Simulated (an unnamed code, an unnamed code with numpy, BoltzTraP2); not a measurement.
# Strain and the band edges of HCl

What does a small strain do to the gap and valleys of HCl? The cell was relaxed beforehand at this level; its volume lies 23.5 % under that of the starting entry.

Program: the unnamed code. Level of theory: DFT PBEsol, scalar-relativistic, plane waves, PAW. Results are calculated unless marked as measured.

This is a report of a sequence of runs, with most program output left out.

## 1. The structure

Symmetry: Imm2, No. 44, orthorhombic system. Conventional cell: a = 3.929 Å, b = 3.941 Å, c = 5.256 Å, α = 90.00°, β = 90.00°, γ = 90.00°. Nearest to H lie 1 Cl at 1.30 Å. Nearest to Cl lie 1 H at 1.30 Å. Farther neighbours and most contacts between anions are not listed.

Structure file:

```cif
data_structure
_symmetry_space_group_name_H-M 'Imm2'
_symmetry_Int_Tables_number 44
_cell_length_a 3.9288
_cell_length_b 3.9412
_cell_length_c 5.2563
_cell_angle_alpha 90.000
_cell_angle_beta 90.000
_cell_angle_gamma 90.000
_cell_volume 81.39
loop_
_atom_site_label
_atom_site_type_symbol
_atom_site_symmetry_multiplicity
_atom_site_Wyckoff_symbol
_atom_site_fract_x
_atom_site_fract_y
_atom_site_fract_z
_atom_site_occupancy
H1 H 2 a 0.00000 0.00000 0.71040 1
Cl1 Cl 2 a 0.00000 0.00000 0.95760 1
```

## 2. Tight relaxation

The runs that follow take small differences, which need a base closer to rest than an ordinary relaxation gives.

File input.yaml:

```yaml
crystal:
  lattice:
    - [-1.9644075921, 1.9706175419, 2.6281561149]
    - [1.9644075921, -1.9706175419, 2.6281561149]
    - [1.9644075921, 1.9706175419, -2.6281561149]
  atoms:
    - { symbol: H, position: [0.7104031457, 0.7104031457, 0.0] }
    - { symbol: Cl, position: [0.9575968543, 0.9575968543, 0.0] }
kpoints:
  mp_grid: { grid: [8, 8, 8] }
hamiltonian:
  xc: pbesol
scf:
  occupations: { method: fixed }
output:
  forces: true
  stress: true
  eigenvalues: true
relax:
  adjacent_minimum: "off"
  f_tol: 0.001
  max_steps: 60
  cell: { stress_tol: 0.01 }
```

Started as:

```bash
dft run input.yaml --threads 2 --pin off --max-ram 5120MiB --backend cpu --events-out ev --progress --plain --runs-dir out
```

Elapsed: 10 s, on 2 threads of Arm Neoverse V2, shared host; peak memory 0.33 GiB; 20 s of CPU time.

Step by step:

| step | energy less that of the first step (eV) | largest force component (eV/Å) | pressure (GPa) | volume (Å³) |
| --- | --- | --- | --- | --- |
| 1 | 0.0000 | 0.0031 | -0.01 | 40.70 |
| 2 | 0.0000 | 0.0007 | 0.00 | 40.69 |
| 3 | -0.0001 | 0.0072 | 0.01 | 40.65 |
| 4 | -0.0001 | 0.0030 | 0.00 | 40.64 |
| 5 | -0.0001 | 0.0004 | 0.00 | 40.63 |
| 6 | -0.0001 | 0.0007 | 0.00 | 40.62 |
| 7* | -0.0001 | 0.0005 | 0.00 | 40.62 |

Relaxation steps marked * repeat the geometry before them on a plane-wave basis chosen anew for their cell, so energy and pressure can jump there.

The run keeps the 4 symmetry operations that it works with, so distortions that break them were not tested.

| cell as run | before | after | change |
| --- | --- | --- | --- |
| a (Å) | 3.827 | 3.832 | +0.1 % |
| b (Å) | 3.827 | 3.832 | +0.1 % |
| c (Å) | 3.827 | 3.832 | +0.1 % |
| α (°) | 118.24 | 118.56 | +0.3 % |
| β (°) | 118.02 | 118.57 | +0.5 % |
| γ (°) | 93.27 | 92.50 | -0.8 % |
| volume (Å³/atom) | 20.35 | 20.31 | -0.2 % |

The relaxed structure:

```
H Cl
1.0
    -1.95757    1.95755    2.64998
     1.95757   -1.95755    2.64998
     1.95757    1.95755   -2.64998
H Cl
1 1
Cartesian
  0.0000 0.0000 3.7705
  0.0000 0.0000 5.0699
```

Numbers from this step:

| Quantity | Value |
| --- | --- |
| free energy | -1077.3648 eV |
| pressure | -0.002841 GPa |
| energy per atom | -538.6824 eV |
| volume per atom | 20.31 Å³ |
| VBM k | 0, 0, 0 |
| CBM k | 0, 0, 0 |
| gap on the ground-state mesh | 5.061 eV |
| direct gap on the ground-state mesh | 5.061 eV |

The cell shrank by 0.2 % in volume. First to last step the energy falls by 0.000 eV, across changes of basis; the largest move, 0.005 Å, is that of H1 and 1 other atom alike.

## 3. Curvature at the band edges

The curvature is taken from levels at small steps around each extremum, in 13 directions and at two step lengths.

File input.yaml:

```yaml
crystal:
  lattice:
    - [-1.9575706969, 1.9575530516, 2.6499761913]
    - [1.9575706969, -1.9575530516, 2.6499761913]
    - [1.9575706969, 1.9575530516, -2.6499761913]
  atoms:
    - { symbol: H, position: [0.7114147177, 0.7114147177, 0.0] }
    - { symbol: Cl, position: [0.9565852823, 0.9565852823, 0.0] }
kpoints:
  mp_grid: { grid: [8, 8, 8] }
hamiltonian:
  xc: pbesol
scf:
  occupations: { method: gaussian, width: 0.01 }
  n_extra_bands: 8
output:
  eigenvalues: true
  eigenstates:
    kpoints:
      - [0.0, 0.0, 0.0]
      - [-0.002492456, 0.002492456, 0.002492456]
      - [0.002492434, -0.002492434, 0.002492434]
      - [0.003374054, 0.003374054, -0.003374054]
      - [-1.6e-08, 1.6e-08, 0.00352485]
      - [-0.00352485, 0.00352485, 1.6e-08]
      - [0.000623384, 0.00414825, -0.000623384]
      - [-0.00414825, -0.000623384, 0.00414825]
      [... 204 more points cut here ...]
checkpoint:
  read: start.run
  write: ck
  compress: false
  write_wavefunctions: false
  write_every: 100000
```

Elapsed: 4.2 s, on 2 threads; peak memory 0.31 GiB.

Numbers from this step:

| Property | Result |
| --- | --- |
| gap | 5.061 eV |
| least direct gap at the extrema | 5.061 eV |

Principal masses from central differences at 0.008 and 0.03 1/Å; none where several bands meet, where no mass tensor could be fitted or where the gap at the point is too small for a parabola. Band extrema:

| band | point | k1 | k2 | k3 | valleys in the zone | degeneracy | E - E_VBM (eV) | direct gap there (eV) | m1 (m_e) | m2 (m_e) | m3 (m_e) | DOS mass of one valley (m_e) | conductivity mass (m_e) | non-parabolicity (1/eV) |
| --- | --- | --- | --- | --- | --- | --- | --- | --- | --- | --- | --- | --- | --- | --- |
| conduction | Γ | 0 | 0 | 0 | 1 | 1 | 5.061 | 5.061 | 0.437 | 0.547 | 0.547 | 0.508 | 0.505 | - |
| conduction | M | -0.5 | -0.5 | -0.5 | 1 | 1 | 5.559 | 6.29 | 0.615 | 0.856 | 0.856 | 0.767 | 0.757 | - |
| conduction | X | 0 | 0 | -0.5 | 2 | 1 | 5.887 | 6.362 | 0.537 | 0.979 | 1.42 | 0.907 | 0.836 | - |
| valence | Γ | 0 | 0 | 0 | 1 | 2 | 0 | 5.061 | - | - | - | - | - | - |

The refined gap is 5.061 eV, within a few meV of the value on the ground-state mesh.

## 4. Strained cell: uniform, +0.5 %

Uniform scaling of the cell gives the volume potentials and the stiffness against it.

The cell differs from the one that the last finished run ended in (a 3.832 → 3.851 Å, b 3.832 → 3.851 Å, c 3.832 → 3.851 Å).

File input.yaml:

```yaml
crystal:
  lattice:
    - [-1.9673585504, 1.9673408169, 2.6632260722]
    - [1.9673585504, -1.9673408169, 2.6632260722]
    - [1.9673585504, 1.9673408169, -2.6632260722]
  atoms:
    - { symbol: H, position: [0.7114147177, 0.7114147177, 0.0] }
    - { symbol: Cl, position: [0.9565852823, 0.9565852823, 0.0] }
kpoints:
  mp_grid: { grid: [6, 6, 6] }
hamiltonian:
  xc: pbesol
scf:
  occupations: { method: gaussian, width: 0.01 }
  n_extra_bands: 7
output:
  forces: true
  stress: true
  eigenvalues: true
  eigenstates: { kpoints: [[0.0, 0.0, 0.0], [0.5, 0.5, 0.5], [0.0, 0.0, 0.0]] }
  write_potential: true
  volumetric_format: npy
relax:
  adjacent_minimum: "off"
  f_tol: 0.002
  max_steps: 30
```

It took 3.4 s on 2 threads; peak memory 0.3 GiB; 6.4 s of CPU time.

Relaxation path:

| step | energy less that of the first step (eV) | largest force component (eV/Å) |
| --- | --- | --- |
| 1 | 0.0000 | 0.1848 |
| 2 | -0.0005 | 0.0829 |
| 3 | -0.0006 | 0.0010 |
| 4 | -0.0006 | 0.0010 |

Forces are held to the 4 operations that the run works with; a distortion that breaks them can't arise in this run.

From the run's Fermi level; bands 1 to 4 are filled. Levels at the listed points:

| k1 | k2 | k3 | band 2 (eV) | band 3 (eV) | band 4 (eV) | band 5 (eV) | band 6 (eV) | band 7 (eV) |
| --- | --- | --- | --- | --- | --- | --- | --- | --- |
| 0 | 0 | 0 | -6.179 | -2.535 | -2.535 | 2.535 | 7.663 | 9.113 |
| 0.5 | 0.5 | 0.5 | -7.49 | -3.244 | -3.244 | 3.078 | 7.081 | 9.851 |
| 0 | 0 | 0 | -6.179 | -2.535 | -2.535 | 2.535 | 7.663 | 9.113 |

The pressure is -0.05 GPa.

## 5. Strained cell: uniform, -0.5 %

The same strain reversed: the difference of the two runs gives the linear term.

The cell differs from the one that the last finished run ended in (a 3.851 → 3.813 Å, b 3.851 → 3.813 Å, c 3.851 → 3.813 Å).

Edit input.yaml of step 4 so:

```diff
@@ -2,5 +2,5 @@
   lattice:
-    - [-1.9673585504, 1.9673408169, 2.6632260722]
-    - [1.9673585504, -1.9673408169, 2.6632260722]
-    - [1.9673585504, 1.9673408169, -2.6632260722]
+    - [-1.9477828434, 1.9477652864, 2.6367263103]
+    - [1.9477828434, -1.9477652864, 2.6367263103]
+    - [1.9477828434, 1.9477652864, -2.6367263103]
   atoms:
```

Wall time 3.4 s (2 threads); peak memory 0.29 GiB; 6.5 s of CPU time.

The steps of the relaxation:

| step | energy less that of the first step (eV) | largest force component (eV/Å) |
| --- | --- | --- |
| 1 | 0.0000 | 0.1901 |
| 2 | -0.0005 | 0.0850 |
| 3 | -0.0006 | 0.0009 |
| 4 | -0.0006 | 0.0009 |

The run keeps the 4 symmetry operations that it works with, so distortions that break them were not tested.

From the run's Fermi level; bands 1 to 4 are filled. Levels at the listed points:

| k1 | k2 | k3 | band 2 (eV) | band 3 (eV) | band 4 (eV) | band 5 (eV) | band 6 (eV) | band 7 (eV) |
| --- | --- | --- | --- | --- | --- | --- | --- | --- |
| 0 | 0 | 0 | -6.166 | -2.527 | -2.527 | 2.527 | 7.734 | 9.123 |
| 0.5 | 0.5 | 0.5 | -7.568 | -3.28 | -3.28 | 2.978 | 7.034 | 10.03 |
| 0 | 0 | 0 | -6.166 | -2.527 | -2.527 | 2.527 | 7.734 | 9.123 |

The pressure is 0.05 GPa.

The energy fell by 0.001 eV; the atoms end within 0.005 Å of the sites as typed.

## 6. Strained cell: along x, +0.5 %

A stretch along x gives the potentials and stresses for that axis.

Edit input.yaml of step 5 so:

```diff
@@ -2,5 +2,5 @@
   lattice:
-    - [-1.9477828434, 1.9477652864, 2.6367263103]
-    - [1.9477828434, -1.9477652864, 2.6367263103]
-    - [1.9477828434, 1.9477652864, -2.6367263103]
+    - [-1.9673585504, 1.9575530516, 2.6499761913]
+    - [1.9673585504, -1.9575530516, 2.6499761913]
+    - [1.9673585504, 1.9575530516, -2.6499761913]
   atoms:
```

Run time: 2 s. Hardware: 2 threads; peak memory 0.29 GiB; 3.7 s of CPU time.

No atom moved by 0.005 Å in the relaxation.

From the run's Fermi level; bands 1 to 4 are filled. Levels at the listed points:

| k1 | k2 | k3 | band 2 (eV) | band 3 (eV) | band 4 (eV) | band 5 (eV) | band 6 (eV) | band 7 (eV) |
| --- | --- | --- | --- | --- | --- | --- | --- | --- |
| 0 | 0 | 0 | -6.178 | -2.541 | -2.529 | 2.529 | 7.689 | 9.083 |
| 0.5 | 0.5 | 0.5 | -7.515 | -3.274 | -3.251 | 3.035 | 7.056 | 9.928 |
| 0 | 0 | 0 | -6.178 | -2.541 | -2.529 | 2.529 | 7.689 | 9.083 |

## 7. Strained cell: along x, -0.5 %

The opposite sign, so that central differences cancel the even orders.

Edit input.yaml of step 6 so:

```diff
@@ -2,5 +2,5 @@
   lattice:
-    - [-1.9673585504, 1.9575530516, 2.6499761913]
-    - [1.9673585504, -1.9575530516, 2.6499761913]
-    - [1.9673585504, 1.9575530516, -2.6499761913]
+    - [-1.9477828434, 1.9575530516, 2.6499761913]
+    - [1.9477828434, -1.9575530516, 2.6499761913]
+    - [1.9477828434, 1.9575530516, -2.6499761913]
   atoms:
```

Elapsed: 2.6 s, on 2 threads; peak memory 0.29 GiB.

No atom moved by 0.005 Å in the relaxation.

From the run's Fermi level; bands 1 to 4 are filled. Levels at the listed points:

| k1 | k2 | k3 | band 2 (eV) | band 3 (eV) | band 4 (eV) | band 5 (eV) | band 6 (eV) | band 7 (eV) |
| --- | --- | --- | --- | --- | --- | --- | --- | --- |
| 0 | 0 | 0 | -6.173 | -2.538 | -2.526 | 2.526 | 7.702 | 9.089 |
| 0.5 | 0.5 | 0.5 | -7.547 | -3.278 | -3.254 | 3.016 | 7.055 | 9.944 |
| 0 | 0 | 0 | -6.173 | -2.538 | -2.526 | 2.526 | 7.702 | 9.089 |

## 8. Strained cell: along z, +0.5 %

A stretch along z gives the potentials and stresses for that axis.

Edit input.yaml of step 7 so:

```diff
@@ -2,5 +2,5 @@
   lattice:
-    - [-1.9477828434, 1.9575530516, 2.6499761913]
-    - [1.9477828434, -1.9575530516, 2.6499761913]
-    - [1.9477828434, 1.9575530516, -2.6499761913]
+    - [-1.9575706969, 1.9575530516, 2.6632260722]
+    - [1.9575706969, -1.9575530516, 2.6632260722]
+    - [1.9575706969, 1.9575530516, -2.6632260722]
   atoms:
```

Elapsed: 3.5 s, on 2 threads; peak memory 0.29 GiB.

From the run's Fermi level; bands 1 to 4 are filled. Levels at the listed points:

| k1 | k2 | k3 | band 2 (eV) | band 3 (eV) | band 4 (eV) | band 5 (eV) | band 6 (eV) | band 7 (eV) |
| --- | --- | --- | --- | --- | --- | --- | --- | --- |
| 0 | 0 | 0 | -6.174 | -2.531 | -2.531 | 2.531 | 7.676 | 9.121 |
| 0.5 | 0.5 | 0.5 | -7.521 | -3.247 | -3.247 | 3.06 | 7.081 | 9.868 |
| 0 | 0 | 0 | -6.174 | -2.531 | -2.531 | 2.531 | 7.676 | 9.121 |

The relaxation ends 0.3 meV an atom lower, with a largest force component of 9.4e-4 eV/Å.

## 9. Strained cell: along z, -0.5 %

Edit input.yaml of step 8 so:

```diff
@@ -2,5 +2,5 @@
   lattice:
-    - [-1.9575706969, 1.9575530516, 2.6632260722]
-    - [1.9575706969, -1.9575530516, 2.6632260722]
-    - [1.9575706969, 1.9575530516, -2.6632260722]
+    - [-1.9575706969, 1.9575530516, 2.6367263103]
+    - [1.9575706969, -1.9575530516, 2.6367263103]
+    - [1.9575706969, 1.9575530516, -2.6367263103]
   atoms:
```

Wall time 3.4 s (2 threads); peak memory 0.29 GiB; 6.5 s of CPU time.

From the run's Fermi level; bands 1 to 4 are filled. Levels at the listed points:

| k1 | k2 | k3 | band 2 (eV) | band 3 (eV) | band 4 (eV) | band 5 (eV) | band 6 (eV) | band 7 (eV) |
| --- | --- | --- | --- | --- | --- | --- | --- | --- |
| 0 | 0 | 0 | -6.171 | -2.53 | -2.53 | 2.53 | 7.72 | 9.116 |
| 0.5 | 0.5 | 0.5 | -7.536 | -3.276 | -3.276 | 2.997 | 7.035 | 10.01 |
| 0 | 0 | 0 | -6.171 | -2.53 | -2.53 | 2.53 | 7.72 | 9.116 |

The relaxation ends 0.3 meV an atom lower, with a largest force component of 8.5e-4 eV/Å.

## 10. Deformation potentials

Levels of different cells share no zero. Differences between bands need none; single edges are taken against the potential at the nuclei.

This step: DFT PBEsol, scalar-relativistic, plane waves, PAW (unnamed code with numpy post-processing).

This step gave:

```yaml
modulus_for_uniform_scaling_voigt: 3.3 GPa
conduction_volume_potential: -0.764 eV, from the electrostatic potential at the nuclei
valence_volume_potential: -1.268 eV, from the electrostatic potential at the nuclei
longitudinal_constants: 8.2, 8.2, 9 GPa, along x, y and z of the run's Cartesian frame, ions relaxed
effective_acoustic_potentials: 0.83, 1.51 eV, electrons and holes, as the scattering model takes them: the volume part, with a shear part where a uniaxial potential or b and d were obtained; below cubic symmetry the r.m.s. over the strain directions that were run, each counted once
bulk_modulus: 3.3 GPa
volume_deformation_potential_of_the_gap: 0.504 eV, dE_gap/dlnV
```

Central differences at +-0.005; hydro per unit volume strain; mean over a degenerate set; potential at the nuclei: smooth potential under a Gaussian of 0.2 Å, mean over atoms; neither reference gives absolute potentials. Deformation, by row:

| strain | band | point | kx (Å⁻¹) | ky (Å⁻¹) | kz (Å⁻¹) | dE/d(strain), from the electrostatic potential at the nuclei (eV) | the same from the deepest semicore band (eV) | lowest branch less the mean (eV) | highest branch less the mean (eV) |
| --- | --- | --- | --- | --- | --- | --- | --- | --- | --- |
| hydro | conduction | Γ | 0 | 0 | 0 | -0.764 | - | - | - |
| hydro | conduction | M | 0 | 0 | -1.186 | 2.342 | - | - | - |
| hydro | valence | Γ | 0 | 0 | 0 | -1.268 | - | -0.001 | 0.001 |
| xx | conduction | Γ | 0 | 0 | 0 | -0.733 | - | - | - |
| xx | conduction | M | 0 | 0 | -1.186 | 0.828 | - | - | - |
| xx | valence | Γ | 0 | 0 | 0 | -1.319 | - | -1.211 | 1.211 |
| zz | conduction | Γ | 0 | 0 | 0 | -0.92 | - | - | - |
| zz | conduction | M | 0 | 0 | -1.186 | 5.285 | - | - | - |
| zz | valence | Γ | 0 | 0 | 0 | -1.162 | - | -0.002 | 0.002 |

One per cent more volume, by uniform scaling, moves the gap of 5.06 eV by +5 meV.

## 11. Results

```yaml
modulus_for_uniform_scaling_voigt: 3.3 GPa
conduction_volume_potential: -0.764 eV, from the electrostatic potential at the nuclei
valence_volume_potential: -1.268 eV, from the electrostatic potential at the nuclei
longitudinal_constants: 8.2, 8.2, 9 GPa, along x, y and z of the run's Cartesian frame, ions relaxed
effective_acoustic_potentials: 0.83, 1.51 eV, electrons and holes, as the scattering model takes them: the volume part, with a shear part where a uniaxial potential or b and d were obtained; below cubic symmetry the r.m.s. over the strain directions that were run, each counted once
bulk_modulus: 3.3 GPa
volume_deformation_potential_of_the_gap: 0.504 eV, dE_gap/dlnV
```

**Reading.** The gap changes by 0.50 eV per unit of uniform volume strain; no pressure coefficient is given, since the simple scheme used here fails for monoclinic and triclinic cells, for very soft cells and where levels near the edge can cross. Uniform shrinking of the cell narrows the gap. Differences between bands need no reference. Shifts of a single edge depend on the reference, and the one used here is not absolute. The relaxation ended in space group I4mm.

[Launcher and loader lines and one remark on files are left out of these logs.]

[Logs are printed without paths, hosts, clocks, repeated set-up lines and the standing remarks that a program may print on its own settings, such as how far it seeks lower states.]

[Hosts, paths, dates, database ids (printed as entryN), source tags and the programs' standing remarks are cut or masked in the printed files.]
